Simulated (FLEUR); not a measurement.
## Collinear magnetic orders of LuTiGe with FLEUR

Does LuTiGe prefer parallel or opposed moments?

Method: PBE; all-electron FLAPW, Dirac cores, scalar-relativistic bands, in FLEUR MaX-R8.1.

Most raw output is cut from this account.

### 1. Starting point

The structure is tetragonal, space group P4/nmm (No. 129). The conventional cell has a = 3.985 Å, b = 3.985 Å, c = 7.518 Å, α = 90.00°, β = 90.00°, γ = 90.00°. Nearest to Lu lie 5 Ge at 2.91 to 3.02 Å. Ti has 4 Ge at 2.75 Å and 4 Ti at 2.82 Å nearest. Nearest to Ge lie 4 Ti at 2.75 Å and 5 Lu at 2.91 to 3.02 Å. Farther neighbours are not listed.

Structure file:

```cif
data_structure
_symmetry_space_group_name_H-M 'P4/nmm:1'
_symmetry_Int_Tables_number 129
_cell_length_a 3.9850
_cell_length_b 3.9850
_cell_length_c 7.5182
_cell_angle_alpha 90.000
_cell_angle_beta 90.000
_cell_angle_gamma 90.000
_cell_volume 119.39
loop_
_atom_site_label
_atom_site_type_symbol
_atom_site_symmetry_multiplicity
_atom_site_Wyckoff_symbol
_atom_site_fract_x
_atom_site_fract_y
_atom_site_fract_z
_atom_site_occupancy
Lu1 Lu 2 c 0.00000 0.50000 0.34693 1
Ti1 Ti 2 a 0.50000 0.50000 0.00000 1
Ge1 Ge 2 c 0.50000 0.00000 0.25176 1
```

The cell comes from a database of computed structures and need not be the stable phase.

### 2. Order 1, typed as ferro ++

The parallel start is the test of whether parallel moments hold.

inpgen writes inp.xml from crystal.txt; cutoffs, mixing, functional, smearing and local orbitals are then set in the file. The k list default-1 (kpts.xml, not shown) is a Γ-centred 8×8×4 mesh; where the ranks do not divide the number of points, some are split in two of half the weight.

Input file inp.xml:

```
<?xml version="1.0" encoding="UTF-8" standalone="no"?>
<fleurInput fleurInputVersion="0.39">
   <comment>
      LuTiGe
   </comment>
   <calculationSetup>
      <cutoffs Kmax="3.6" Gmax="10.8" GmaxXC="10.8" numbands="0"/>
      <scfLoop itmax="90" minDistance="0.00002" maxIterBroyd="15" imix="Anderson" alpha="0.05" precondParam="0.0" spinf="2.0" sdNocoIR="T"/>
      <coreElectrons ctail="T" frcor="F" kcrel="0" coretail_lmax="0"/>
      <xcFunctional name="pbe" relativisticCorrections="F"/>
      <magnetism jspins="2"/>
      <soc l_soc="F" theta="0.0" phi="0.0" spav="F"/>
      <expertModes spex="0" secvar="F"/>
      <geometryOptimization l_f="F" forcealpha="1.0" forcemix="BFGS" epsdisp="0.00001" epsforce="0.00001"/>
      <ldaU l_linMix="F" mixParam="0.05" spinf="1.0"/>
   </calculationSetup>
   <cell>
      <bzIntegration valenceElectrons="102.0" mode="hist" fermiSmearingEnergy="0.00110248">
         <kPointListSelection listName="default-1"/>
         <xi:include xmlns:xi="http://www.w3.org/2001/XInclude" href="kpts.xml"> </xi:include>
      </bzIntegration>
      <xi:include xmlns:xi="http://www.w3.org/2001/XInclude" href="sym.xml"> </xi:include>
      <bulkLattice scale="1.0">
         <bravaisMatrix>
            <row-1>    7.5304907559144958     0.0000000000000000     0.0000000000000000</row-1>
            <row-2>    0.0000000000000000     7.5304907559144958     0.0000000000000000</row-2>
            <row-3>    0.0000000000000000     0.0000000000000000    14.2073010609589225</row-3>
         </bravaisMatrix>
      </bulkLattice>
   </cell>
   <atomSpecies>
      <species name="Lutetium (Lu)" element="Lu" atomicNumber="71">
         <mtSphere radius="2.8" gridPoints="925" logIncrement="0.014"/>
         <atomicCutoffs lmax="10" lnonsphr="8"/>
         <electronConfig flipSpins="F">
            <coreConfig>(1s1/2) (2s1/2) (2p1/2) (2p3/2) (3s1/2) (3p1/2) (3p3/2) (4s1/2) (3d3/2) (3d5/2) (4p1/2) (4p3/2) (4d3/2) (4d5/2)</coreConfig>
            <valenceConfig>(5s1/2) (5p1/2) (5p3/2) (6s1/2) (4f5/2) (4f7/2) (5d3/2) (5d5/2)</valenceConfig>
            <stateOccupation state="(5d3/2)" spinUp="0.200000" spinDown="0.200000"/>
            <stateOccupation state="(5d5/2)" spinUp="0.300000" spinDown="0.300000"/>
         </electronConfig>
         <energyParameters s="6" p="6" d="5" f="4"/>
         <lo type="SCLO" l="0" n="5" eDeriv="0"/>
         <lo type="SCLO" l="1" n="5" eDeriv="0"/>
      </species>
      <species name="Titanium (1.002" element="Ti" atomicNumber="22">
         <mtSphere radius="2.53" gridPoints="837" logIncrement="0.014"/>
         <atomicCutoffs lmax="10" lnonsphr="8"/>
         <electronConfig flipSpins="F">
            <coreConfig>(1s1/2) (2s1/2) (2p1/2) (2p3/2)</coreConfig>
            <valenceConfig>(3s1/2) (3p1/2) (3p3/2) (4s1/2) (3d3/2) (3d5/2)</valenceConfig>
            <stateOccupation state="(3d3/2)" spinUp="0.4" spinDown="0.4"/>
            <stateOccupation state="(3d5/2)" spinUp="1.101" spinDown="0.099"/>
         </electronConfig>
         <energyParameters s="4" p="4" d="3" f="4"/>
         <lo type="SCLO" l="0" n="3" eDeriv="0"/>
         <lo type="SCLO" l="1" n="3" eDeriv="0"/>
      </species>
      <species name="Germanium (Ge)" element="Ge" atomicNumber="32">
         <mtSphere radius="2.53" gridPoints="837" logIncrement="0.015"/>
         <atomicCutoffs lmax="10" lnonsphr="8"/>
         <electronConfig flipSpins="F">
            <coreConfig>(1s1/2) (2s1/2) (2p1/2) (2p3/2) (3s1/2) (3p1/2) (3p3/2)</coreConfig>
            <valenceConfig>(4s1/2) (3d3/2) (3d5/2) (4p1/2) (4p3/2)</valenceConfig>
            <stateOccupation state="(4p1/2)" spinUp="0.333333" spinDown="0.333333"/>
            <stateOccupation state="(4p3/2)" spinUp="0.666667" spinDown="0.666667"/>
         </electronConfig>
         <energyParameters s="4" p="4" d="3" f="4"/>
      </species>
   </atomSpecies>
   <atomGroups>
      <atomGroup species="Lutetium (Lu)">
         <relPos label="                   1">-1.000/4.000 1.000/4.000 .3469308000</relPos>
         <relPos label="                   2">1.000/4.000 -1.000/4.000 -.3469308000</relPos>
         <force calculate="T" relaxXYZ="TTT"/>
      </atomGroup>
      <atomGroup species="Titanium (1.002">
         <relPos label="                   3">1.000/4.000 1.000/4.000 .0000000000</relPos>
         <relPos label="                   4">-1.000/4.000 -1.000/4.000 .0000000000</relPos>
         <force calculate="T" relaxXYZ="TTT"/>
      </atomGroup>
      <atomGroup species="Germanium (Ge)">
         <relPos label="                   5">1.000/4.000 -1.000/4.000 .2517627900</relPos>
         <relPos label="                   6">-1.000/4.000 1.000/4.000 -.2517627900</relPos>
         <force calculate="T" relaxXYZ="TTT"/>
      </atomGroup>
   </atomGroups>
   <output dos="F" band="F" slice="F">
      <bandDOS minEnergy="-.5*Htr" maxEnergy="0.5*Htr" sigma="0.015" storeEVData="T"/>
      <plotting iplot="0" polar="F">
         <plot TwoD="T" vec1="  1.0  0.0  0.0" vec2="  0.0  1.0  0.0" vec3="  0.0  0.0  1.0" zero="  0.0  0.0  0.0" file="plot"/>
      </plotting>
      <moessbauerParams electricFieldGradient="F" isomerShift="F" coreHyperfine="F" valenceHyperfine="F"/>
   </output>
</fleurInput>
```

Input file crystal.txt:

```
LuTiGe
&input film=F cartesian=F /
3.98496409500  0.00000000000  0.00000000000
0.00000000000  3.98496409500  0.00000000000
0.00000000000  0.00000000000  7.51817995000
1.8897261246
1.0 1.0 1.0

6
71 0.00000000000  0.50000000000  0.34693080000
71 0.50000000000  0.00000000000  0.65306920000
22 0.50000000000  0.50000000000  0.00000000000 : 1.002
22 0.00000000000  0.00000000000  0.00000000000 : 1.002
32 0.50000000000  0.00000000000  0.25176279000
32 0.00000000000  0.50000000000  0.74823721000

&kpt div1=8 div2=8 div3=4 gamma=T /
```

Run with:

```bash
$ OMP_NUM_THREADS=1 inpgen -f crystal.txt > inpgen.log  # inp.xml is then edited as shown
$ OMP_NUM_THREADS=1 mpirun -n 4 fleur_MPI > fleur.log
```

It took 4.6 min on 4 MPI ranks of Intel Xeon Platinum 8259CL at 2.50GHz (Skylake/Cascade Lake), shared host; peak memory 0.44 GiB; 18 min of CPU time.

Spin moment in the muffin-tin sphere by atom:

```tsv
atom	spin moment in the muffin-tin sphere (μB)
Lu1	-0.056
Lu2	-0.056
Ti3	0.246
Ti4	0.246
Ge5	0.003
Ge6	0.003
```

Read from the output:

- free energy: -954256.0123 eV
- program's band gap on this mesh (in a metal only a level spacing): 0 eV
- magnetization: 0.3538 μB
- final state: ferromagnetic, with opposed induced moments

After 40 cycles the largest moment stands at 0.246 μB.

### 3. Run 2 (antiferro +-)

Another pattern of signs weighs the neighbour shells otherwise.

inp.xml: that of step 2 with these lines changed.

```diff
@@ -57,2 +57,15 @@
       </species>
+      <species name="Titanium (-1.002" element="Ti" atomicNumber="22">
+         <mtSphere radius="2.53" gridPoints="837" logIncrement="0.014"/>
+         <atomicCutoffs lmax="10" lnonsphr="8"/>
+         <electronConfig flipSpins="F">
+            <coreConfig>(1s1/2) (2s1/2) (2p1/2) (2p3/2)</coreConfig>
+            <valenceConfig>(3s1/2) (3p1/2) (3p3/2) (4s1/2) (3d3/2) (3d5/2)</valenceConfig>
+            <stateOccupation state="(3d3/2)" spinUp="0.4" spinDown="0.4"/>
+            <stateOccupation state="(3d5/2)" spinUp="0.099" spinDown="1.101"/>
+         </electronConfig>
+         <energyParameters s="4" p="4" d="3" f="4"/>
+         <lo type="SCLO" l="0" n="3" eDeriv="0"/>
+         <lo type="SCLO" l="1" n="3" eDeriv="0"/>
+      </species>
       <species name="Germanium (Ge)" element="Ge" atomicNumber="32">
@@ -71,4 +84,4 @@
       <atomGroup species="Lutetium (Lu)">
-         <relPos label="                   1">-1.000/4.000 1.000/4.000 .3469308000</relPos>
-         <relPos label="                   2">1.000/4.000 -1.000/4.000 -.3469308000</relPos>
+         <relPos label="                   1">.0000000000 1.000/2.000 .3469308000</relPos>
+         <relPos label="                   2">1.000/2.000 .0000000000 -.3469308000</relPos>
          <force calculate="T" relaxXYZ="TTT"/>
@@ -76,4 +89,7 @@
       <atomGroup species="Titanium (1.002">
-         <relPos label="                   3">1.000/4.000 1.000/4.000 .0000000000</relPos>
-         <relPos label="                   4">-1.000/4.000 -1.000/4.000 .0000000000</relPos>
+         <relPos label="                   3">1.000/2.000 1.000/2.000 .0000000000</relPos>
+         <force calculate="T" relaxXYZ="TTT"/>
+      </atomGroup>
+      <atomGroup species="Titanium (-1.002">
+         <relPos label="                   4">.0000000000 .0000000000 .0000000000</relPos>
          <force calculate="T" relaxXYZ="TTT"/>
@@ -81,4 +97,4 @@
       <atomGroup species="Germanium (Ge)">
-         <relPos label="                   5">1.000/4.000 -1.000/4.000 .2517627900</relPos>
-         <relPos label="                   6">-1.000/4.000 1.000/4.000 -.2517627900</relPos>
+         <relPos label="                   5">1.000/2.000 .0000000000 .2517627900</relPos>
+         <relPos label="                   6">.0000000000 1.000/2.000 -.2517627900</relPos>
          <force calculate="T" relaxXYZ="TTT"/>
```

crystal.txt: that of step 2 with these lines changed.

```diff
@@ -12,3 +12,3 @@
 22 0.50000000000  0.50000000000  0.00000000000 : 1.002
-22 0.00000000000  0.00000000000  0.00000000000 : 1.002
+22 0.00000000000  0.00000000000  0.00000000000 : -1.002
 32 0.50000000000  0.00000000000  0.25176279000
```

It took 7.6 min on 4 MPI ranks; peak memory 0.58 GiB; 30 min of CPU time.

The spin moment in the muffin-tin sphere vanishes on all atoms.

This step gave:

| Property | Result |
| --- | --- |
| free energy | -954256.0055 eV |
| program's band gap on this mesh (in a metal only a level spacing) | 4.09e-7 eV |
| final state | non-magnetic |

It lies 3.41 meV a seeded atom over the first start.

### 4. Run 3 (no spin polarisation)

A spinless run gives the zero against which the gain from the moments is read.

inp.xml: that of step 3 with these lines changed.

```diff
@@ -10,3 +10,3 @@
       <xcFunctional name="pbe" relativisticCorrections="F"/>
-      <magnetism jspins="2"/>
+      <magnetism jspins="1"/>
       <soc l_soc="F" theta="0.0" phi="0.0" spav="F"/>
@@ -44,3 +44,3 @@
       </species>
-      <species name="Titanium (1.002" element="Ti" atomicNumber="22">
+      <species name="Titanium (Ti)" element="Ti" atomicNumber="22">
          <mtSphere radius="2.53" gridPoints="837" logIncrement="0.014"/>
@@ -50,17 +50,4 @@
             <valenceConfig>(3s1/2) (3p1/2) (3p3/2) (4s1/2) (3d3/2) (3d5/2)</valenceConfig>
-            <stateOccupation state="(3d3/2)" spinUp="0.4" spinDown="0.4"/>
-            <stateOccupation state="(3d5/2)" spinUp="1.101" spinDown="0.099"/>
-         </electronConfig>
-         <energyParameters s="4" p="4" d="3" f="4"/>
-         <lo type="SCLO" l="0" n="3" eDeriv="0"/>
-         <lo type="SCLO" l="1" n="3" eDeriv="0"/>
-      </species>
-      <species name="Titanium (-1.002" element="Ti" atomicNumber="22">
-         <mtSphere radius="2.53" gridPoints="837" logIncrement="0.014"/>
-         <atomicCutoffs lmax="10" lnonsphr="8"/>
-         <electronConfig flipSpins="F">
-            <coreConfig>(1s1/2) (2s1/2) (2p1/2) (2p3/2)</coreConfig>
-            <valenceConfig>(3s1/2) (3p1/2) (3p3/2) (4s1/2) (3d3/2) (3d5/2)</valenceConfig>
-            <stateOccupation state="(3d3/2)" spinUp="0.4" spinDown="0.4"/>
-            <stateOccupation state="(3d5/2)" spinUp="0.099" spinDown="1.101"/>
+            <stateOccupation state="(3d3/2)" spinUp="0.400000" spinDown="0.400000"/>
+            <stateOccupation state="(3d5/2)" spinUp="0.600000" spinDown="0.600000"/>
          </electronConfig>
@@ -84,12 +71,9 @@
       <atomGroup species="Lutetium (Lu)">
-         <relPos label="                   1">.0000000000 1.000/2.000 .3469308000</relPos>
-         <relPos label="                   2">1.000/2.000 .0000000000 -.3469308000</relPos>
+         <relPos label="                   1">-1.000/4.000 1.000/4.000 .3469308000</relPos>
+         <relPos label="                   2">1.000/4.000 -1.000/4.000 -.3469308000</relPos>
          <force calculate="T" relaxXYZ="TTT"/>
       </atomGroup>
-      <atomGroup species="Titanium (1.002">
-         <relPos label="                   3">1.000/2.000 1.000/2.000 .0000000000</relPos>
-         <force calculate="T" relaxXYZ="TTT"/>
-      </atomGroup>
-      <atomGroup species="Titanium (-1.002">
-         <relPos label="                   4">.0000000000 .0000000000 .0000000000</relPos>
+      <atomGroup species="Titanium (Ti)">
+         <relPos label="                   3">1.000/4.000 1.000/4.000 .0000000000</relPos>
+         <relPos label="                   4">-1.000/4.000 -1.000/4.000 .0000000000</relPos>
          <force calculate="T" relaxXYZ="TTT"/>
@@ -97,4 +81,4 @@
       <atomGroup species="Germanium (Ge)">
-         <relPos label="                   5">1.000/2.000 .0000000000 .2517627900</relPos>
-         <relPos label="                   6">.0000000000 1.000/2.000 -.2517627900</relPos>
+         <relPos label="                   5">1.000/4.000 -1.000/4.000 .2517627900</relPos>
+         <relPos label="                   6">-1.000/4.000 1.000/4.000 -.2517627900</relPos>
          <force calculate="T" relaxXYZ="TTT"/>
```

crystal.txt: that of step 3 with these lines changed.

```diff
@@ -11,4 +11,4 @@
 71 0.50000000000  0.00000000000  0.65306920000
-22 0.50000000000  0.50000000000  0.00000000000 : 1.002
-22 0.00000000000  0.00000000000  0.00000000000 : -1.002
+22 0.50000000000  0.50000000000  0.00000000000
+22 0.00000000000  0.00000000000  0.00000000000
 32 0.50000000000  0.00000000000  0.25176279000
```

The job ended after 85 s (4 MPI ranks; peak memory 0.34 GiB).

Numbers from this step:

```
free energy                                                       : -954256.0055 eV
program's band gap on this mesh (in a metal only a level spacing) : 0 eV
final state                                                       : non-magnetic (no spin polarisation)
```

It lies 3.41 meV a seeded atom over the first start.

### 5. A faulty input

An input with a fault is tried, to see how the program answers.

inp.xml: that of step 2 with these lines changed.

```diff
@@ -6,4 +6,4 @@
    <calculationSetup>
-      <cutoffs Kmax="3.6" Gmax="10.8" GmaxXC="10.8" numbands="0"/>
-      <scfLoop itmax="90" minDistance="0.00002" maxIterBroyd="15" imix="Anderson" alpha="0.05" precondParam="0.0" spinf="2.0" sdNocoIR="T"/>
+      <cutoffs Kmax="1.6" Gmax="4.8" GmaxXC="4.8" numbands="0"/>
+      <scfLoop itmax="50" minDistance="0.00002" maxIterBroyd="15" imix="Anderson" alpha="0.05" precondParam="0.0" spinf="2.0" sdNocoIR="T"/>
       <coreElectrons ctail="T" frcor="F" kcrel="0" coretail_lmax="0"/>
```

crystal.txt is that of step 2.

The job ended after 50 s (4 MPI ranks; peak memory 0.37 GiB).

The run converged, but its input is faulty, so its numbers are not to be trusted.

The fault in the input: a cutoff far too low.

The two runs compared:

```tsv
quantity	this run	first run	difference
largest moment (μB)	0	0.2465	-0.246
magnetization (μB)	0	0.3538	-0.354
free energy (eV)	-954054.69	-954256.01	201
```

The two runs differ clearly in the largest moment: 0 μB against 0.246 μB.

Too few augmented waves can't hold the states between the spheres; radius times Kmax of 7 to 8 is usual.

### 6. Ranking

Free energies are divided by the number of seeded atoms.

Orders:

```tsv
start	final state	typed order kept	energy over the lowest (meV a seeded atom)	largest sphere moment (μB)	net moment (μB a primitive cell)	mesh matched	CPU time (s)
ferro ++	ferromagnetic, with opposed induced moments	yes	0	0.2465	0.3538	yes	1094
antiferro +-	non-magnetic	no	3.414	0	0	yes	1813
no spin polarisation	non-magnetic	-	3.412	0	0	yes	339.9
```

### 7. Results

- lowest state found: ferromagnetic (typed ferro ++)
- largest site spin moment: 0.246 μB
- next finished state: non-magnetic, 3.41 meV a seeded atom higher
- energy gained by spin polarisation: 3.41 meV a seeded atom

In words: The lowest state found is ferromagnetic, reached from the start ferro ++, with moments up to 0.246 μB. Spin polarisation gains little, as in a weak itinerant magnet. 1 start left the typed pattern (a sign turned, or a seeded moment died or shrank under 0.15 μB), so such an energy belongs to the state reached, not the one typed. Only 3 starts were tried; other patterns of signs, canted and longer-period orders were not.

[Logs and program files are shortened in this print: banners, set-up blocks, solver, clock and traceback lines can be left out without a mark of their own.]

[Logs are printed without paths, hosts, clocks, repeated set-up lines and the standing remarks that a program may print on its own settings, such as how far it seeks lower states.]

[Hosts, paths, dates, database ids (printed as entryN), source tags and the programs' standing remarks are cut or masked in the printed files.]

[Where a cell is said to come from a database of computed structures, the database is the Materials Project.]
